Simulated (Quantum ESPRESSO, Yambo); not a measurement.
# Quasiparticle gap of WO3 (Pm-3m) in Yambo, part 3 of 3

Aim: the G0W0 gap of WO3 (Pm-3m) on PBEsol, step by step.

Quantum ESPRESSO 7.5 and Yambo 5.3.0; PBEsol and many-body steps on it, plane waves. Known limits of the many-body steps: not at the basis limit; no spin-orbit coupling; coarse k mesh.

So far. Step 3 (Bands along the symmetry lines): The gap is 0.585 eV, as in the run before at this level. Step 4 (Empty states on the mesh, 4×4×4 mesh, 97 bands): On this mesh the gap is 0.585 eV.

## Step 6: Screening and self-energy, 4×4×4 mesh, 97 bands, screening to 129.3 eV

Now the one-shot GW correction: screening in the RPA, then the self-energy of the levels asked for.

This step: G0W0 on PBEsol, plane waves, norm-conserving pseudopotentials.

Contents of gw1.in:

```
HF_and_locXC
gw0
dyson
ppa
em1d
rim_cut
RandQpts= 1000000
RandGvec= 1 RL
EXXRLvcs= 72 Ry
VXCRLvcs= 288 Ry
Chimod= "HARTREE"
% BndsRnXp
 1 | 97 |
%
NGsBlkXp= 9.5 Ry
% LongDrXp
 1 | 1 | 1 |
%
% GbndRnge
 1 | 97 |
%
DysSolver= "n"
ExtendOut
PPAPntXp= 27.21138 eV
% QPkrange
 1 | 10 | 11 | 19 |
%
```

The run is started by

```bash
> OMP_NUM_THREADS=1 mpirun -n 4 yambo -F gw1.in -J gw1 -C gw1 > gw1.log
```

Log:

```text
 Yambo, version 5.3.0

 [02] CORE Variables Setup
 =========================

  [... cell, symmetries and grids as in the set-up ...]

  [02.05] Energies & Occupations
  ==============================

  [X] === General ===
  [X] Electronic Temperature                        :  0.000000  0.000000 [eV K]
  [X] Bosonic    Temperature                        :  0.000000  0.000000 [eV K]
  [X] Finite Temperature mode                       : no
  [X] El. density                                   :  0.58033E+24 [cm-3]
  [X] Fermi Level                                   :  5.930474 [eV]

  [X] === Gaps and Widths ===
  [X] Conduction Band Min                           :  0.585310 [eV]
  [X] Valence Band Max                              :  0.000000 [eV]
  [X] Filled Bands                                  :  16
  [X] Empty Bands                                   :   17   97
  [X] Direct Gap                                    :  1.637047 [eV]
  [X] Direct Gap localized at k                     :  1
  [X] Indirect Gap                                  :  0.585310 [eV]
  [X] Indirect Gap between kpts                     :  10   1
  [X] Last valence band width                       :  1.084427 [eV]
  [X] 1st conduction band width                     :  4.925426 [eV]

 [03] Transferred momenta grid and indexing
 ==========================================

 IBZ Q-points                                      :  10
 BZ  Q-points                                      :   64

 K/Q-points units:
 rlu = crystal or reduced units; cc = cartesian coordinates; iku = interal k-units

 Q [ 1]         [rlu]:  0.000000  0.000000  0.000000
 Q [ 2]         [rlu]:  0.000000  0.000000  0.250000
 Q [ 3]         [rlu]:  0.000000  0.000000 -0.500000
 Q [ 4]         [rlu]:  0.000000  0.250000  0.250000
 Q [ 5]         [rlu]:  0.000000  0.250000 -0.500000
 Q [ 6]         [rlu]:  0.000000 -0.500000 -0.500000
 Q [ 7]         [rlu]:  0.250000  0.250000  0.250000
 Q [ 8]         [rlu]:  0.250000  0.250000 -0.500000
 Q [ 9]         [rlu]:  0.250000 -0.500000 -0.500000
 Q [10]         [rlu]: -0.500000 -0.500000 -0.500000

 [04] Coloumb potential Random Integration (RIM)
 ===============================================

  [04.01] RIM initialization
  ==========================

  * Diagonal components only detected *

  8 x (sBL volume)        :  0.083325 [a.u.]
  sBZ random points       :  1000000
  Points outside the sBZ  :   7992674
  RL volume               :  0.666602 [a.u.]
  Integrated volume       :  0.667213 [a.u.]

  [04.02] RIM integrals
  =====================

  Gamma point sphere radius             :  0.079228 [a.u.]
  Points outside the sphere             :   799758
  [Int_sBZ(q=0) 1/q^2]*(Vol_sBZ)^(-1/3) =:  7.677921
                                 should be <:  7.795600

  Summary of Coulomb integrals for non-metallic bands |Q|[au] RIM/Bare

  Q [1] 0.100000E-4 0.984904 * Q [2] 0.218388 1.050352
  Q [4] 0.308847 1.048056 * Q [7] 0.378259 1.034451
  Q [3] 0.436776 1.019613 * Q [5] 0.488331 1.017752
  Q [8] 0.534939 1.015471 * Q [6] 0.617695 1.012155
  Q [9] 0.655164 1.010963 * Q [10] 0.756518 1.008585

 [05] Dipoles
 ============

  [05.01] Setup: observables and procedures
  =========================================

  [WARNING] [x,Vnl] slows the Dipoles computation. To neglect it rename the ns.kb_pp file

 [06] Dynamic Dielectric Matrix (PPA)
 ====================================

 [WR./gw1//ndb.pp]---------------------------------------------------------------
  Brillouin Zone Q/K grids (IBZ/BZ)                :   10   64   10   64
  RL vectors                                       :   4945 [WF]
  Coulomb cutoff potential                         : none
  Electronic Temperature                           :  0.000000 [K]
  Bosonic    Temperature                           :  0.000000 [K]
  PPA    diel. fun.  energies                      : Perdew, Burke & Ernzerhof SOL(X)+Perdew, Burke & Ernzerhof SOL(C)
  wavefunctions                                    : Perdew, Burke & Ernzerhof SOL(X)+Perdew, Burke & Ernzerhof SOL(C)
  Global Gauge                                     : length
  X matrix size                                    :  251
  X band range                                     :    1   97
  X e/h energy range                               : -1.000000 -1.000000 [eV]
  X Time ordering                                  : R
  X Hxc Kernel                                     : HARTREE
  X Drude frequency                                :  0.000000  0.000000
  X poles                                          :  100.0000 [o/o]
  RL vectors in the sum                            :   4945
  [r,Vnl] included                                 : yes
  Field direction                                  :  0.577350E-5  0.577350E-5  0.577350E-5
  BZ energy Double Grid                            : no
  BZ energy DbGd points                            : 0
  BZ Q point size factor                           : -1.000000
  X Optical Averaged directions                    : none

 [07] Local Exchange-Correlation + Non-Local Fock
 ================================================

 [VXC] Plane waves :  30839
 [EXS] Plane waves :   3911

 QP @ state[ 1 ] K range:   1  10
 QP @ state[ 1 ] b range:  11  19

 [xc] Functional : Perdew, Burke & Ernzerhof SOL(X)+Perdew, Burke & Ernzerhof SOL(C)
 [xc] LIBXC used to calculate xc functional
  PP Number of Atomic Species                      :  2
  NLCC RL compoments                               :  30839
  PP Number of Atomic Species                      :  2
  NLCC RL compoments                               :  30839

 [xc] E_xc :  -17.86001 [Ha]
      E_xc :  -35.72002 [Ry]

  Local XC kind (lXC) : Perdew, Burke & Ernzerhof SOL(X)+Perdew, Burke & Ernzerhof SOL(C)
  Non-Local XC kind (nlXC) : Hartree-Fock

  Corrections @ K [1] :  [eV]
 <11|nlXC|11> = -24.24585 -0.19334E-16 <11|lXC|11> = -19.28857 -0.47204E-16
 <12|nlXC|12> = -24.24599 -0.86301E-17 <12|lXC|12> = -19.28857 -0.18882E-15
 <13|nlXC|13> = -24.24590 -0.37855E-18 <13|lXC|13> = -19.28857 -0.18882E-15
 <14|nlXC|14> = -25.14111  0.66695E-17 <14|lXC|14> = -20.31592  0.000000
 <15|nlXC|15> = -25.14105  0.11463E-16 <15|lXC|15> = -20.31592  0.37763E-15
 <16|nlXC|16> = -25.14104 -0.87724E-17 <16|lXC|16> = -20.31592  0.47204E-16
 <17|nlXC|17> = -11.47323 -0.56391E-17 <17|lXC|17> = -16.43210  0.18882E-15
 <18|nlXC|18> = -11.47325 -0.12066E-17 <18|lXC|18> = -16.43210  0.10621E-15
 <19|nlXC|19> = -11.47324 -0.21580E-17 <19|lXC|19> = -16.43211 -0.70806E-16

  Corrections @ K [2] :  [eV]
 <11|nlXC|11> = -23.64052  0.53866E-17 <11|lXC|11> = -18.94236 -0.18882E-15
[...]
Corrections @ K [3] :  [eV]
[...]
Corrections @ K [4] :  [eV]
[...]
Corrections @ K [5] :  [eV]
[...]
[... 4 further k-points ...]
  Corrections @ K [10] :  [eV]
[...]
<15|nlXC|15> = -25.26699 -0.95814E-17 <15|lXC|15> = -20.34265  0.000000
 <16|nlXC|16> = -25.26698  0.27363E-17 <16|lXC|16> = -20.34269  0.23602E-15
 <17|nlXC|17> = -12.43686  0.80195E-18 <17|lXC|17> = -19.30133  0.70806E-16
 <18|nlXC|18> = -12.43687 -0.15117E-17 <18|lXC|18> = -19.30133  0.47204E-16
 <19|nlXC|19> = -12.43685 -0.17539E-17 <19|lXC|19> = -19.30133 -0.94408E-16

  [07.01] Hartree-Fock occupations report
  =======================================

  [Hartree-Fock] === General ===
  [Hartree-Fock] Electronic Temperature             :  0.000000  0.000000 [eV K]
  [Hartree-Fock] Bosonic    Temperature             :  0.000000  0.000000 [eV K]
  [Hartree-Fock] Finite Temperature mode            : no
  [Hartree-Fock] El. density                        :  0.58033E+24 [cm-3]
  [Hartree-Fock] Fermi Level                        :  5.930474 [eV]

  [Hartree-Fock] === Gaps and Widths ===
  [Hartree-Fock] Conduction Band Min                :  5.544178 [eV]
  [Hartree-Fock] Valence Band Max                   : -4.924283 [eV]
  [Hartree-Fock] Filled Bands                       :  16
  [Hartree-Fock] Empty Bands                        :   17   97
  [Hartree-Fock] Direct Gap                         :  11.42103 [eV]
  [Hartree-Fock] Direct Gap localized at k          :  1
  [Hartree-Fock] Indirect Gap                       :  10.46846 [eV]
  [Hartree-Fock] Indirect Gap between kpts          :  10   1
  [Hartree-Fock] Last valence band width            :  1.025404 [eV]
  [Hartree-Fock] 1st conduction band width          :  6.831019 [eV]

 [08] Dyson equation: Newton solver
 ==================================

  [08.01] G0W0 (W PPA)
  ====================

  [  GW  ] Bands range     :    1   97
  [GW/PPA] G damping       :  0.100000 [eV]

  QP @ state[ 1 ] K range:   1  10
  QP @ state[ 1 ] b range:  11  19

   Sc/G bands                                       :    1   97
   Sc/G damping                                     :  0.100000 ev
   Sc bands terminator                              : no
   Sx RL components                                 :   3911

   QP @ state[ 1 ] K range                          :   1  10
   QP @ state[ 1 ] b range                          :  11  19
   GF energies kind                                 : Perdew, Burke & Ernzerhof SOL(X)+Perdew, Burke & Ernzerhof SOL(C)
   GF WF`s kind                                     : Perdew, Burke & Ernzerhof SOL(X)+Perdew, Burke & Ernzerhof SOL(C)
   Xs energies kind                                 : Perdew, Burke & Ernzerhof SOL(X)+Perdew, Burke & Ernzerhof SOL(C)
   Xs WF`s kind                                     : Perdew, Burke & Ernzerhof SOL(X)+Perdew, Burke & Ernzerhof SOL(C)

 [11] Game Over & Game summary
```

This step gave:

| Item | Value |
| --- | --- |
| G0W0 gap on the mesh | 1.395 eV |
| starting gap on the mesh | 0.5853 eV |
| k of the valence top | -0.5, -0.5, -0.5 |
| k of the conduction bottom | 0, 0, 0 |
| least direct G0W0 gap on the computed points | 2.556 eV |
| Z at the valence top | 0.7462 |
| Z at the conduction bottom | 0.8052 |

The gap on the mesh goes from 0.59 eV to 1.39 eV, a correction of +0.81 eV.

Limits: finite bands, cutoff and mesh; no spin-orbit coupling; coarse k mesh. v1 is the top filled band, c1 the lowest empty one. The levels before and after the correction (eV, zero at the valence-band top of each column):

|  | conduction bottom | valence top |
| --- | --- | --- |
| Kohn-Sham | 0.59 | 0.00 |
| G0W0 | 1.39 | 0.00 |

|  | level | energy (eV) |
| --- | --- | --- |
| Kohn-Sham | Γ v4 | -1.176 |
| Kohn-Sham | Γ v3-v1 | -1.052 |
| Kohn-Sham | Γ c1-c3 | 0.585 |
| Kohn-Sham | (-0.5 -0.5 -0.5) v4 | -5.407 |
| Kohn-Sham | (-0.5 -0.5 -0.5) v3-v1 | 0.000 |
| Kohn-Sham | (-0.5 -0.5 -0.5) c1-c3 | 5.511 |
| G0W0 | Γ v4 | -1.285 |
| G0W0 | Γ v3-v1 | -1.161 |
| G0W0 | Γ c1-c3 | 1.395 |
| G0W0 | (-0.5 -0.5 -0.5) v4 | -5.745 |
| G0W0 | (-0.5 -0.5 -0.5) v3-v1 | 0.000 |
| G0W0 | (-0.5 -0.5 -0.5) c1-c3 | 6.639 |

## Step 7: Where the time went

Times are wall times on the hardware named with each run, good to a factor of about two.

| step | time | memory (GiB) |
| --- | --- | --- |
| ground state | 8.6 s | 0.27 |
| bands along the symmetry lines | 5.3 s | 0.23 |
| empty states on the mesh | 11 s | 0.33 |

## Step 8: What came out

| Quantity | Value |
| --- | --- |
| PBEsol gap | 0.59 eV, indirect |
| G0W0 gap on the mesh | 1.39 eV |
| GW settings | 4×4×4 mesh, 97 bands, screening to 129.3 eV, Godby-Needs plasmon pole |
| known limits | not at the basis limit; no spin-orbit coupling; coarse k mesh |

In words: G0W0 moves the gap on the mesh from 0.59 eV to 1.39 eV (+0.81 eV), with Z of 0.75 and 0.81 at the edges. The dearest step here is «screening and self-energy». Bands and cutoff are finite, so the gap is not at the basis limit. The miss can reach some tenths of an eV and take either sign; the mesh is an error of its own. The 4×4×4 mesh is coarse for this cell, which bears on the long-range parts of exchange and screening. The many-body steps are scalar-relativistic: spin-orbit coupling is not in them.

[Paths, hosts, dates, memory and timing lines, banners, echoed tables and standing remarks are left out of the program output.]

[Logs are printed without paths, hosts, clocks, repeated set-up lines and the standing remarks that a program may print on its own settings, such as how far it seeks lower states.]

[Runs of the session that timed out or met a known fault of the program may be left out.]

[Hosts, paths, dates, database ids (printed as entryN), source tags and the programs' standing remarks are cut or masked in the printed files.]
